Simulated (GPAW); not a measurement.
**Energy-loss spectra of CdSe at finite momentum**

What would EELS show for CdSe at finite q?

Method: DFT, LDA, plane-wave PAW (GPAW data sets), scalar-relativistic, RPA, finite momentum transfer, in GPAW 26.7.0.

Most raw output is cut from this account.

## Step 1: The structure

The structure is cubic, space group F-43m (No. 216). Conventional cell: a = 6.141 Å, b = 6.141 Å, c = 6.141 Å, α = 90.00°, β = 90.00°, γ = 90.00°. Nearest to Cd lie 4 Se at 2.66 Å. Nearest to Se lie 4 Cd at 2.66 Å. Farther neighbours and most contacts between anions are not listed.

## Step 2: Ground state

First the ground state: is it a metal or has it a gap?

This step: DFT, LDA, plane-wave PAW (GPAW data sets), scalar-relativistic, ground state (GPAW 26.7.0).

The input, gs.py:

```python
from ase import Atoms
from ase.dft.bandgap import bandgap
from gpaw import GPAW, PW, FermiDirac

atoms = Atoms(['Cd', 'Se'],
              cell=[[0.00000000, 3.07027120, 3.07027120],
                    [3.07027120, 0.00000000, 3.07027120],
                    [3.07027120, 3.07027120, 0.00000000]],
              scaled_positions=[[0.00000000, 0.00000000, 0.00000000],
                                [0.25000000, 0.25000000, 0.25000000]],
              pbc=[True, True, True])
atoms.calc = GPAW(mode=PW(500), xc='LDA', kpts={'size': (6, 6, 6), 'gamma': True},
                  occupations=FermiDirac(0.05), maxiter=150, txt='gs.txt')
print('energy (eV)', atoms.get_potential_energy())
print('Fermi level (eV)', atoms.calc.get_fermi_level())
print('valence electrons', atoms.calc.get_number_of_electrons())
print('gap (eV)', bandgap(atoms.calc, output=None)[0])
print('direct gap (eV)', bandgap(atoms.calc, direct=True, output=None)[0])
atoms.calc.write('gs.gpw')
```

Command:

```sh
$ OMP_NUM_THREADS=1 python gs.py
```

Wall time 5.5 s (1 thread of Arm Neoverse V2, shared host); peak memory 0.14 GiB.

Read-outs, printed or worked out from the files:

| Quantity | Value |
| --- | --- |
| energy | -6.918 eV |
| Fermi energy | 3.189 eV |
| gap on the k-mesh | 0.2669 eV |
| direct gap on the mesh | 0.2669 eV |
| electrons | 18 |

There is a gap, 0.27 eV on this mesh (points off the mesh can give less).

## Step 3: Loss at finite momentum

The inverse dielectric function at finite momentum is what electrons and inelastic X-rays measure.

This step: DFT, LDA, plane-wave PAW (GPAW data sets), scalar-relativistic, RPA, finite momentum transfer (GPAW 26.7.0).

The input, eels.py:

```python
import numpy as np
from gpaw.response.df import DielectricFunction

df = DielectricFunction('full.gpw', frequencies={'type': 'nonlinear', 'domega0': 0.03, 'omega2': 8},
                        ecut=30,
                        eta=0.2,
                        nbands=38,
                        txt='df.txt')
for i, q_c in enumerate([[0.0000000000, 0.0625000000, 0.0000000000], [0.0000000000, 0.1250000000, 0.0000000000], [0.0000000000, 0.1875000000, 0.0000000000], [0.0000000000, 0.3750000000, 0.0000000000], [0.0000000000, 0.5000000000, 0.0000000000]]):
    df.get_eels_spectrum(xc='RPA', q_c=np.array(q_c), filename=f'eels_{i}.csv')
```

Command:

```sh
$ OMP_NUM_THREADS=1 python eels.py
```

The job ended after 3.5 min (1 thread; peak memory 0.25 GiB).

Numbers from this step:

```
centre of weight of the strongest loss peak in the window : 14.94 eV
```

The momentum lies along (0.58, -0.58, 0.58); sum at mesh points, not converged in k. The loss function −Im 1/ε(q,E) by energy loss; read off at these points:

```tsv
energy loss (eV)	q = 0.11 Å⁻¹	q = 0.22 Å⁻¹	q = 0.33 Å⁻¹	q = 0.66 Å⁻¹	q = 0.89 Å⁻¹
0.0	0	0	0	0	0
1.0	0.0307	0.0130	0.00635	0.00218	0.00163
2.0	0.0469	0.0413	0.0279	0.00645	0.00493
3.0	0.0770	0.0632	0.0536	0.0172	0.0117
4.0	0.120	0.120	0.112	0.0440	0.0254
5.0	0.115	0.119	0.126	0.103	0.0640
6.0	0.215	0.199	0.179	0.162	0.136
7.0	0.201	0.195	0.197	0.182	0.144
8.0	0.253	0.238	0.236	0.202	0.197
9.0	0.448	0.442	0.431	0.294	0.229
10.0	0.670	0.648	0.630	0.450	0.301
11.0	0.763	0.716	0.660	0.593	0.521
12.0	1.14	1.09	1.04	0.784	0.571
12.5	1.24	1.19	1.11	0.741	0.481
13.0	1.22	1.17	1.08	0.690	0.459
14.0	1.03	0.994	0.944	0.672	0.524
14.9	1.34	1.30	1.21	0.854	0.639
15.0	1.33	1.28	1.21	0.877	0.654
16.0	1.11	1.09	1.10	1.02	0.857
17.0	0.994	1.02	1.03	1.00	0.846
17.7	0.984	0.987	1.00	1.08	0.950
18.0	0.871	0.884	0.914	1.05	0.947
19.0	0.683	0.717	0.752	0.850	0.862
20.0	0.731	0.735	0.734	0.763	0.795
20.8	0.840	0.839	0.832	0.816	0.776
21.0	0.825	0.828	0.827	0.822	0.775
22.0	0.691	0.693	0.710	0.780	0.804
23.0	0.640	0.662	0.674	0.677	0.722
24.0	0.656	0.659	0.661	0.698	0.740
25.0	0.591	0.589	0.582	0.599	0.655
26.0	0.514	0.490	0.476	0.494	0.539
27.0	0.490	0.474	0.467	0.469	0.493
28.0	0.470	0.462	0.453	0.449	0.475
29.0	0.505	0.496	0.482	0.448	0.458
```

The most distinct maxima of the loss function −Im 1/ε(q,E) (q = 0.11 Å⁻¹) lie at 12.5, 14.9 and 20.8 eV, the highest at 14.9 eV.

## Step 4: One more variant

In this try the input is made faulty on purpose, to show what that does.

The input, eels.py:

```python
import numpy as np
from gpaw.response.df import DielectricFunction

df = DielectricFunction('full.gpw', frequencies={'type': 'nonlinear', 'domega0': 0.03, 'omega2': 8},
                        ecut=30,
                        eta=0.2,
                        nbands=38,
                        txt='df.txt')
for i, q_c in enumerate([[0.0137000000, 0.0000000000, 0.0000000000]]):
    df.get_eels_spectrum(xc='RPA', q_c=np.array(q_c), filename=f'eels_{i}.csv')
```

Command:

```sh
$ OMP_NUM_THREADS=1 python eels.py
```

Wall time 1.7 s (1 thread); peak memory 0.23 GiB.

The input was rejected at the start.

The program's message: “ValueError: Requested k-point is not on the grid. Please check that your q-points of interest are commensurate with the k-point grid.”

The fault put into the input: a momentum transfer that is no difference of mesh points.

The base run's input doesn't have this fault.

## Step 5: Loss with ALDA

The adiabatic LDA kernel adds short-range exchange and correlation to the response; in crystals it binds no excitons.

This step: DFT, LDA, plane-wave PAW (GPAW data sets), scalar-relativistic, linear-response TDDFT with the ALDA kernel, finite momentum transfer (GPAW 26.7.0).

The input, eels.py:

```python
import numpy as np
from gpaw.response.df import DielectricFunction

df = DielectricFunction('full.gpw', frequencies={'type': 'nonlinear', 'domega0': 0.03, 'omega2': 8},
                        ecut=30,
                        eta=0.2,
                        nbands=38,
                        txt='df.txt')
for i, q_c in enumerate([[0.0000000000, 0.2500000000, 0.0000000000], [0.0000000000, 0.5000000000, 0.0000000000]]):
    df.get_eels_spectrum(xc='ALDA', q_c=np.array(q_c), filename=f'eels_{i}.csv')
```

Command:

```sh
$ OMP_NUM_THREADS=1 python eels.py
```

Run time: 76 s. Hardware: 1 thread; peak memory 0.4 GiB.

This step gave:

```
centre of weight of the strongest loss peak in the window : 17.13 eV
```

The momentum lies along (0.58, -0.58, 0.58); sum at mesh points, not converged in k. Loss function −Im 1/ε(q,E) against energy loss; read off at these points:

```tsv
energy loss (eV)	q = 0.44 Å⁻¹	q = 0.89 Å⁻¹
0.0	0	0
1.0	0.00388	0.00181
2.0	0.0151	0.00545
3.0	0.0422	0.0129
4.0	0.0834	0.0292
5.0	0.136	0.0781
6.0	0.171	0.156
7.0	0.204	0.161
8.0	0.241	0.227
9.0	0.401	0.272
10.0	0.573	0.337
11.0	0.613	0.559
12.0	0.976	0.579
12.2	0.979	0.547
13.0	0.949	0.483
14.0	0.863	0.560
15.0	1.10	0.694
16.0	1.16	0.895
17.0	1.13	0.905
17.5	1.18	0.999
17.8	1.13	1.05
18.0	1.05	1.02
19.0	0.847	0.945
20.0	0.808	0.873
20.8	0.937	0.866
21.0	0.937	0.874
22.0	0.829	0.912
23.0	0.740	0.782
24.0	0.734	0.801
25.0	0.608	0.687
26.0	0.499	0.557
27.0	0.493	0.515
28.0	0.480	0.492
29.0	0.480	0.470
```

## Step 6: Summary of results

| Quantity | Value |
| --- | --- |
| centre of weight of the strongest loss peak in the window (loss at finite momentum, q = 0.11 per Å) | 14.9 eV |
| centre of weight of the strongest loss peak in the window (loss with ALDA, q = 0.44 per Å) | 17.1 eV |

What this shows: At q = 0.11 Å⁻¹ the loss function has distinct maxima near 12.5 eV, 14.8 eV, 17.4 eV and 20.8 eV. Heights and fine structure depend on the k-mesh and the broadening typed. The window ends at 30 eV, and stronger loss can lie above it. Excitons are missing, and the LDA gap sets the onset of loss too low as a rule.

[Machine, clock and banner lines and Python warnings are left out of the logs.]

[Logs are printed without paths, hosts, clocks, repeated set-up lines and the standing remarks that a program may print on its own settings, such as how far it seeks lower states.]

[Hosts, paths, dates, database ids (printed as entryN), source tags and the programs' standing remarks are cut or masked in the printed files.]
